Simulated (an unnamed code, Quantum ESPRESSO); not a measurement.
# AgBr (F-43m): potentials for phonons, part 2 of 3

Wanted: the same phonon run on AgBr (F-43m) at several levels.

Quantum ESPRESSO 7.5; DFT LDA, scalar-relativistic, plane waves, PseudoDojo stringent norm-conserving pseudopotentials.

So far. Step 2 (A probe with smearing): A gap of 0.79 eV opens on this mesh, so the crystal is taken as an insulator; the start stands at -3.5 GPa. Step 4 (Self-consistent run for the response): The cell stands at -0.016 GPa, close enough for phonons.

### 5. Zone-centre response

At q = 0 one unit cell holds all displacements; symmetry groups them into irreducible representations that are solved one by one. The response to a field gives ε∞ and the Born charges, which polar modes need.

Contents of ph.in:

```
phonons
 &inputph
    prefix='x',
    outdir='./tmp',
    fildyn='g.dyn',
    tr2_ph=1.0d-18,
    epsil=.true.,
 /
0.000000000 0.000000000 0.000000000
```

Launch:

```sh
$ OMP_NUM_THREADS=1 mpirun -n 4 ph.x -nk 4 -in ph.in > ph.out
```

The program printed:

```text
[banners, grids, parts of the stress and lines that vanish by symmetry left out]
[banner, memory and clock lines left out]
Program PHONON v.7.5

     ./tmp/x.save/

     IMPORTANT: XC functional enforced from input :
     Exchange-correlation= PW
                           (   1   4   0   0   0   0   0)
     Any further DFT definition will be discarded
     Please, verify this is what you really want

     G-vector sticks info

     Reading collected, re-writing distributed wavefunctions in ./tmp/

     Number and degeneracy of irreps per q-point
       N         xq(1)         xq(2)         xq(3)   N irreps
       1   0.000000000   0.000000000   0.000000000       2
        3   3

     Calculation of q =    0.0000000   0.0000000   0.0000000

     phonons

     bravais-lattice index     =            2
     lattice parameter (alat)  =      11.3949  a.u.
     unit-cell volume          =     369.8862 (a.u.)^3
     number of atoms/cell      =            2
     number of atomic types    =            2
     kinetic-energy cut-off    =      86.0000  Ry
     charge density cut-off    =     344.0000  Ry
     convergence threshold     =      1.0E-18
     beta                      =       0.7000
     number of iterations used =            4
     Exchange-correlation= PW
                           (   1   4   0   0   0   0   0)

     celldm(1)=   11.39487  celldm(2)=    0.00000  celldm(3)=    0.00000
     celldm(4)=    0.00000  celldm(5)=    0.00000  celldm(6)=    0.00000

     crystal axes: (cart. coord. in units of alat)
               a(1) = ( -0.5000  0.0000  0.5000 )
               a(2) = (  0.0000  0.5000  0.5000 )
               a(3) = ( -0.5000  0.5000  0.0000 )

     reciprocal axes: (cart. coord. in units 2 pi/alat)
               b(1) = ( -1.0000 -1.0000  1.0000 )
               b(2) = (  1.0000  1.0000  1.0000 )
               b(3) = ( -1.0000  1.0000 -1.0000 )

     Atoms inside the unit cell:

     Cartesian axes

     site n.  atom      mass           positions (alat units)
        1  Ag    107.8682   tau(    1) = (    0.00000    0.00000    0.00000  )
        2  Br     79.9040   tau(    2) = (   -0.75000    0.75000    0.75000  )

     Computing dynamical matrix for
                    q = (   0.0000000   0.0000000   0.0000000 )

     25 Sym.Ops. (with q -> -q+G )

     G cutoff = 1131.4034  (  39885 G-vectors)     FFT grid: ( 48, 48, 48)
     number of k points=    16
                       cart. coord. in units 2pi/alat
        k(    1) = (   0.0000000   0.0000000   0.0000000), wk =   0.0092593
        k(    2) = (  -0.1666667   0.1666667  -0.1666667), wk =   0.0740741
        k(    3) = (  -0.3333333   0.3333333  -0.3333333), wk =   0.0740741
        [... further k-points left out ...]

     PseudoPot. # 1 for Ag read from file:
     ./pseudo/Ag.upf
     Pseudo is Norm-conserving + core correction, Zval = 19.0
     Using radial grid of 1484 points,  6 beta functions with:
                l(1) =   0
                l(2) =   0
                l(3) =   1
                l(4) =   1
                l(5) =   2
                l(6) =   2

     PseudoPot. # 2 for Br read from file:
     ./pseudo/Br.upf
     Pseudo is Norm-conserving + core correction, Zval = 17.0
     Using radial grid of 1084 points,  6 beta functions with:
                l(1) =   0
                l(2) =   0
                l(3) =   1
                l(4) =   1
                l(5) =   2
                l(6) =   2

     Mode symmetry, T_d (-43m)  point group:

     Electric field:
     Dielectric constant
     Born effective charges as d Force / d E

     Atomic displacements:
     There are    2 irreducible representations

     Representation     1      3 modes -  To be done

     Representation     2      3 modes -  To be done

     Alpha used in Ewald sum =   2.8000

     Electric Fields Calculation

      thresh= 1.000E-02 alpha_mix =  0.700 |ddv_scf|^2 =  4.594E-08

      thresh= 2.143E-05 alpha_mix =  0.700 |ddv_scf|^2 =  3.320E-09

      thresh= 5.762E-06 alpha_mix =  0.700 |ddv_scf|^2 =  8.396E-11

      thresh= 9.163E-07 alpha_mix =  0.700 |ddv_scf|^2 =  4.757E-12

      thresh= 2.181E-07 alpha_mix =  0.700 |ddv_scf|^2 =  3.594E-13

      thresh= 5.995E-08 alpha_mix =  0.700 |ddv_scf|^2 =  1.128E-15

      thresh= 3.358E-09 alpha_mix =  0.700 |ddv_scf|^2 =  2.079E-17

      thresh= 4.560E-10 alpha_mix =  0.700 |ddv_scf|^2 =  2.615E-19

     End of electric fields calculation

          Dielectric constant in cartesian axis

          (       8.524136038       0.000000000      -0.000000000 )
          (       0.000000000       8.524136038      -0.000000000 )
          (       0.000000000      -0.000000000       8.524136038 )

          Effective charges (d Force / dE) in cartesian axis without acoustic sum rule applied (asr)

           atom    1  Ag    Mean Z*:        1.42869
      Ex  (        1.42869        0.00000        0.00000 )
      Ey  (        0.00000        1.42869       -0.00000 )
      Ez  (        0.00000       -0.00000        1.42869 )
           atom    2  Br    Mean Z*:       -1.48620
      Ex  (       -1.48620       -0.00000       -0.00000 )
      Ey  (       -0.00000       -1.48620        0.00000 )
      Ez  (       -0.00000        0.00000       -1.48620 )

          Effective charges Sum: Mean:       -0.05751
             -0.05751        0.00000        0.00000
              0.00000       -0.05751        0.00000
              0.00000        0.00000       -0.05751

          Effective charges (d Force / dE) in cartesian axis with asr applied:
           atom    1  Ag    Mean Z*:        1.45745
      E*x (        1.45745        0.00000        0.00000 )
      E*y (        0.00000        1.45745       -0.00000 )
      E*z (        0.00000       -0.00000        1.45745 )
           atom    2  Br    Mean Z*:       -1.45745
      E*x (       -1.45745       -0.00000       -0.00000 )
      E*y (       -0.00000       -1.45745        0.00000 )
      E*z (       -0.00000        0.00000       -1.45745 )

     Representation #   1 modes #   1   2   3

     Self-consistent Calculation

      thresh= 1.000E-02 alpha_mix =  0.700 |ddv_scf|^2 =  3.973E-06

      thresh= 1.993E-04 alpha_mix =  0.700 |ddv_scf|^2 =  1.008E-06

      thresh= 1.004E-04 alpha_mix =  0.700 |ddv_scf|^2 =  9.552E-10

      thresh= 3.091E-06 alpha_mix =  0.700 |ddv_scf|^2 =  7.968E-11

      thresh= 8.926E-07 alpha_mix =  0.700 |ddv_scf|^2 =  4.749E-13

      thresh= 6.891E-08 alpha_mix =  0.700 |ddv_scf|^2 =  6.862E-15

[...]
End of self-consistent calculation

     Convergence has been achieved

     Representation #   2 modes #   4   5   6

     Self-consistent Calculation

[...]
thresh= 2.101E-04 alpha_mix =  0.700 |ddv_scf|^2 =  7.331E-07

      thresh= 8.562E-05 alpha_mix =  0.700 |ddv_scf|^2 =  1.661E-09

      thresh= 4.075E-06 alpha_mix =  0.700 |ddv_scf|^2 =  1.743E-10

      thresh= 1.320E-06 alpha_mix =  0.700 |ddv_scf|^2 =  4.748E-13

      thresh= 6.890E-08 alpha_mix =  0.700 |ddv_scf|^2 =  5.578E-15

      thresh= 7.469E-09 alpha_mix =  0.700 |ddv_scf|^2 =  3.369E-17

      thresh= 5.805E-10 alpha_mix =  0.700 |ddv_scf|^2 =  9.966E-19

     End of self-consistent calculation

     Convergence has been achieved

     Number of q in the star =    1
     List of q in the star:
          1   0.000000000   0.000000000   0.000000000

          Dielectric constant in cartesian axis

          (       8.524136038       0.000000000      -0.000000000 )
          (       0.000000000       8.524136038      -0.000000000 )
          (       0.000000000      -0.000000000       8.524136038 )

          Effective charges (d Force / dE) in cartesian axis without acoustic sum rule applied (asr)

           atom    1  Ag    Mean Z*:        1.42869
      Ex  (        1.42869        0.00000        0.00000 )
      Ey  (        0.00000        1.42869       -0.00000 )
      Ez  (        0.00000       -0.00000        1.42869 )
           atom    2  Br    Mean Z*:       -1.48620
      Ex  (       -1.48620       -0.00000       -0.00000 )
      Ey  (       -0.00000       -1.48620        0.00000 )
      Ez  (       -0.00000        0.00000       -1.48620 )

          Effective charges Sum: Mean:       -0.05751
             -0.05751        0.00000        0.00000
              0.00000       -0.05751        0.00000
              0.00000        0.00000       -0.05751

          Effective charges (d Force / dE) in cartesian axis with asr applied:
           atom    1  Ag    Mean Z*:        1.45745
      E*x (        1.45745        0.00000        0.00000 )
      E*y (        0.00000        1.45745       -0.00000 )
      E*z (        0.00000       -0.00000        1.45745 )
           atom    2  Br    Mean Z*:       -1.45745
      E*x (       -1.45745       -0.00000       -0.00000 )
      E*y (       -0.00000       -1.45745        0.00000 )
      E*z (       -0.00000        0.00000       -1.45745 )

     Diagonalizing the dynamical matrix

     q = (    0.000000000   0.000000000   0.000000000 )

 **************************************************************************
     freq (    1) =      -0.070534 [THz] =      -2.352776 [cm-1]
     freq (    2) =      -0.070534 [THz] =      -2.352776 [cm-1]
     freq (    3) =      -0.070534 [THz] =      -2.352776 [cm-1]
     freq (    4) =       3.845412 [THz] =     128.269151 [cm-1]
     freq (    5) =       3.845412 [THz] =     128.269151 [cm-1]
     freq (    6) =       3.845412 [THz] =     128.269151 [cm-1]
 **************************************************************************

     Mode symmetry, T_d (-43m)  point group:

     freq (   1-   3) =         -2.4  [cm-1]   --> T_2  G_15 P_4   I+R
     freq (   4-   6) =        128.3  [cm-1]   --> T_2  G_15 P_4   I+R
```

Numbers from this step:

| Property | Result |
| --- | --- |
| miss of the charge sum rule | 0.05751 e |
| largest acoustic frequency at the zone centre before the sum rule | -2.35 cm⁻¹ |
| highest optical zone-centre mode (no LO-TO term) | 128.3 cm⁻¹ |
| lowest optical zone-centre mode | 128.3 cm⁻¹ |
| mean high-frequency dielectric constant | 8.524 |
| largest Born charge in size (third of the trace) | 1.486 e |

Born charge (rows field, columns displacement), before the sum rule (e), principal values of the symmetric part by kind of site:

```tsv
atom	atoms with these values	low	middle	high	mean
Ag1	1	1.43	1.43	1.43	1.43
Br2	1	-1.49	-1.49	-1.49	-1.49
```

In full for Ag1:

```
1.43 0.00 0.00
0.00 1.43 0.00
0.00 0.00 1.43
```

High-frequency dielectric tensor:

```
8.52 0.00 0.00
0.00 8.52 0.00
0.00 0.00 8.52
```

The acoustic modes at Γ come out as far as 2.4 cm⁻¹ from zero, where they should vanish, a small numerical error; the Born charges miss their sum rule by 0.058 e, too much: mesh or cutoff is short for the field response.

### 6. Modes with the sum rule

A rigid shift of the crystal must cost nothing, but grids and finite bases break this; the acoustic sum rule is imposed before the matrix is diagonalised again. With Born charges the intensities follow, and the static dielectric tensor.

Contents of dynmat.in:

```
 &input
    fildyn='g.dyn',
    asr='simple',
    fileig='dynmat.eig',
    lperm=.true.,
 /
```

Launch:

```sh
$ dynmat.x -in dynmat.in > dynmat.out
```

The program printed:

```text
[banner, memory and clock lines left out]
Program DYNMAT v.7.5

     Reading Dynamical Matrix from file g.dyn
     ...Force constants read
     ...epsilon and Z* read
     A direction for q was not specified:TO-LO splitting will be absent

     Polarizability (A^3 units)
     multiply by 0.285059 for Clausius-Mossotti correction
        32.818471    0.000000    0.000000
         0.000000   32.818471   -0.000000
        -0.000000   -0.000000   32.818471

     IR activities are in (D/A)^2/amu units

# mode   [cm-1]    [THz]      IR
    1     -0.00   -0.0000    0.0000
    2     -0.00   -0.0000    0.0000
    3      0.00    0.0000    0.0000
    4    128.29    3.8461    1.0676
    5    128.29    3.8461    1.0676
    6    128.29    3.8461    1.0676

Electronic dielectric permittivity tensor (relative, adimensional)
         8.524136    0.000000    0.000000
         0.000000    8.524136   -0.000000
        -0.000000   -0.000000    8.524136

 ... with zone-center polar mode contributions
        11.048258    0.000000   -0.000000
         0.000000   11.048258   -0.000000
        -0.000000   -0.000000   11.048258
```

Numbers from this step:

```yaml
mean_static_dielectric_constant: 11.05
```

Unit eigenvectors of the mass-weighted matrix after the sum rule; no LO-TO term. The modes at Γ (shares of kinetic energy by element, %):

```tsv
mode	frequency (cm⁻¹)	symmetry	Ag %	Br %
1	0.0	acoustic	57	43
2	0.0	acoustic	57	43
3	0.0	acoustic	57	43
4	128.3	T2	43	57
5	128.3	T2	43	57
6	128.3	T2	43	57
```

Displacements in mode 5 (128.3 cm⁻¹), the largest set to 1:
```
Ag1  0.00  0.00 -0.74
Br2  0.00  0.00  1.00
```

Degenerate modes summed, no LO-TO term. Infrared lines, with heights relative to the strongest:

```tsv
position (cm⁻¹)	lines merged	label	IR intensity, relative
128	3	T2	100
```

Static dielectric tensor (ions relaxed, fixed cell):

```
11.05  0.00  0.00
 0.00 11.05  0.00
 0.00  0.00 11.05
```

The rule moves no optical mode by more than 0.1 cm⁻¹.

### 7. Modes along a direction of q (1 0 0)

A longitudinal polar mode sets up a macroscopic field that stiffens it; the term hangs on the direction from which q goes to zero.

Contents of dynmat.in:

```
 &input
    fildyn='g.dyn',
    asr='simple',
    fileig='dynmat.eig',
    q(1)=1.0,
    q(2)=0.0,
    q(3)=0.0,
 /
```

Launch:

```sh
$ dynmat.x -in dynmat.in > dynmat.out
```

The program printed:

```text
[banner, memory and clock lines left out]
Program DYNMAT v.7.5

     Reading Dynamical Matrix from file g.dyn
     ...Force constants read
     ...epsilon and Z* read

     Polarizability (A^3 units)
     multiply by 0.285059 for Clausius-Mossotti correction
        32.818471    0.000000    0.000000
         0.000000   32.818471   -0.000000
        -0.000000   -0.000000   32.818471

     IR activities are in (D/A)^2/amu units

# mode   [cm-1]    [THz]      IR
    1     -0.00   -0.0000    0.0000
    2     -0.00   -0.0000    0.0000
    3     -0.00   -0.0000    0.0000
    4    128.29    3.8461    1.0676
    5    128.29    3.8461    1.0676
    6    146.06    4.3786    1.0676
```

Read from the output:

```
highest mode moved by the LO-TO term : 146.1 cm⁻¹
```

Zone-centre frequencies as printed; negative means imaginary. Modes:

```tsv
mode	frequency (cm⁻¹)
1	0
2	0
3	0
4	128.3
5	128.3
6	146.1
```

The field moves one mode, from 128 to 146 cm⁻¹; the others stay.

### 8. Relaxation, LDA, JTH PAW

Each level has its own equilibrium cell, and frequencies belong to that cell.

The potential files change with the level, under the same file names as before.

This step: DFT LDA, scalar-relativistic, plane waves, JTH PAW pseudopotentials (Quantum ESPRESSO 7.5).

Contents of relax.in:

```
 &control
    calculation='vc-relax',
    prefix='x',
    outdir='./tmp',
    pseudo_dir='./pseudo',
    tprnfor=.true.,
    tstress=.true.,
    forc_conv_thr=2.0d-05,
    etot_conv_thr=1.0d-07,
    nstep=40,
 /
 &system
    ibrav=2,
    celldm(1)=11.3948703,
    nat=2,
    ntyp=2,
    ecutwfc=40.0,
    ecutrho=200.0,
    occupations='fixed',
    nbnd=11,
 /
 &electrons
    conv_thr=1.0d-11,
    mixing_beta=0.7,
    electron_maxstep=100,
 /
 &ions
 /
 &cell
    press_conv_thr=0.1,
 /
ATOMIC_SPECIES
 Ag    107.8682  Ag.upf
 Br     79.9040  Br.upf
ATOMIC_POSITIONS crystal
 Ag     0.000000000   0.000000000   0.000000000
 Br     0.750000000   0.750000000   0.750000000
K_POINTS automatic
 8 8 8 0 0 0
```

Launch:

```sh
$ OMP_NUM_THREADS=1 mpirun -n 4 pw.x -nk 4 -in relax.in > relax.out
```

The program printed:

```text
[banners, grids, parts of the stress and lines that vanish by symmetry left out]
[banner, memory and clock lines left out]
Program PWSCF v.7.5

[...]
kinetic-energy cutoff     =      40.0000  Ry
     charge density cutoff     =     200.0000  Ry
     scf convergence threshold =      1.0E-11
[...]
energy convergence thresh.=      1.0E-07
     force convergence thresh. =      2.0E-05
     press convergence thresh. =      1.0E-01
     Exchange-correlation= SLA PW NOGX NOGC
                           (   1   4   0   0   0   0   0)
[...]
24 Sym. Ops. (no inversion) found
[...]
number of k points=    29
[...]
End of self-consistent calculation
[...]
highest occupied, lowest unoccupied level (ev):     4.8340    5.5103
!    total energy              =    -543.24161198 Ry
[...]
convergence has been achieved in  10 iterations
[...]
kinetic-energy cutoff     =      40.0000  Ry
     charge density cutoff     =     200.0000  Ry
     scf convergence threshold =      1.0E-13
[...]
press convergence thresh. =      1.0E-01
     Exchange-correlation= SLA PW NOGX NOGC
                           (   1   4   0   0   0   0   0)
[...]
24 Sym. Ops. (no inversion) found
[...]
number of k points=    29
[...]
End of self-consistent calculation
[...]
highest occupied, lowest unoccupied level (ev):     4.8246    5.5016
!    total energy              =    -543.24161266 Ry
[...]
convergence has been achieved in  11 iterations
[...]
atom    1 type  1   force =    -0.00000000    0.00000000    0.00000000
     atom    2 type  2   force =     0.00000000   -0.00000000   -0.00000000
     Total force =     0.000000     Total SCF correction =     0.000000
[...]
total   stress  (Ry/bohr**3)                   (kbar)     P=        0.06
[...]
XML data file, charge density, pseudopotentials, collected wavefunctions
```

Little changed from the start: no atom moved by 0.005 Å and no cell edge by 0.1 %.

This step gave:

| Item | Value |
| --- | --- |
| volume per atom | 27.42 Å³ |
| pressure | 0.006000 GPa |
| gap on the k-mesh | 0.6770 eV |

### 9. Ground state, LDA, JTH PAW

Contents of scf.in:

```
 &control
    calculation='scf',
    prefix='x',
    outdir='./tmp',
    pseudo_dir='./pseudo',
    tprnfor=.true.,
    tstress=.true.,
 /
 &system
    ibrav=2,
    celldm(1)=11.39749996,
    nat=2,
    ntyp=2,
    ecutwfc=40.0,
    ecutrho=200.0,
    occupations='fixed',
    nbnd=11,
 /
 &electrons
    conv_thr=1.0d-12,
    mixing_beta=0.7,
    electron_maxstep=100,
 /
ATOMIC_SPECIES
 Ag    107.8682  Ag.upf
 Br     79.9040  Br.upf
ATOMIC_POSITIONS crystal
 Ag     0.000000000   0.000000000   0.000000000
 Br     0.750000000   0.750000000   0.750000000
K_POINTS automatic
 8 8 8 0 0 0
```

Launch:

```sh
$ OMP_NUM_THREADS=1 mpirun -n 4 pw.x -nk 4 -in scf.in > scf.out
```

The program printed:

```text
[banners, grids, parts of the stress and lines that vanish by symmetry left out]
[banner, memory and clock lines left out]
Program PWSCF v.7.5

[...]
kinetic-energy cutoff     =      40.0000  Ry
     charge density cutoff     =     200.0000  Ry
     scf convergence threshold =      1.0E-12
[...]
Exchange-correlation= SLA PW NOGX NOGC
                           (   1   4   0   0   0   0   0)
[...]
24 Sym. Ops. (no inversion) found
[...]
number of k points=    29
[...]
End of self-consistent calculation
[...]
highest occupied, lowest unoccupied level (ev):     4.8246    5.5016
!    total energy              =    -543.24161266 Ry
[...]
convergence has been achieved in  11 iterations
[...]
atom    1 type  1   force =     0.00000000    0.00000000   -0.00000000
     atom    2 type  2   force =     0.00000000   -0.00000000    0.00000000
     Total force =     0.000000     Total SCF correction =     0.000000
[...]
total   stress  (Ry/bohr**3)                   (kbar)     P=        0.05
[...]
XML data file, charge density, pseudopotentials, collected wavefunctions
```

Read from the output:

```
pressure : 0.005 GPa
```

[end of part 2 of 3]

[Host names and launcher messages were left out of these logs when they were recorded.]

[Logs are printed without paths, hosts, clocks, repeated set-up lines and the standing remarks that a program may print on its own settings, such as how far it seeks lower states.]

[Hosts, paths, dates, database ids (printed as entryN), source tags and the programs' standing remarks are cut or masked in the printed files.]
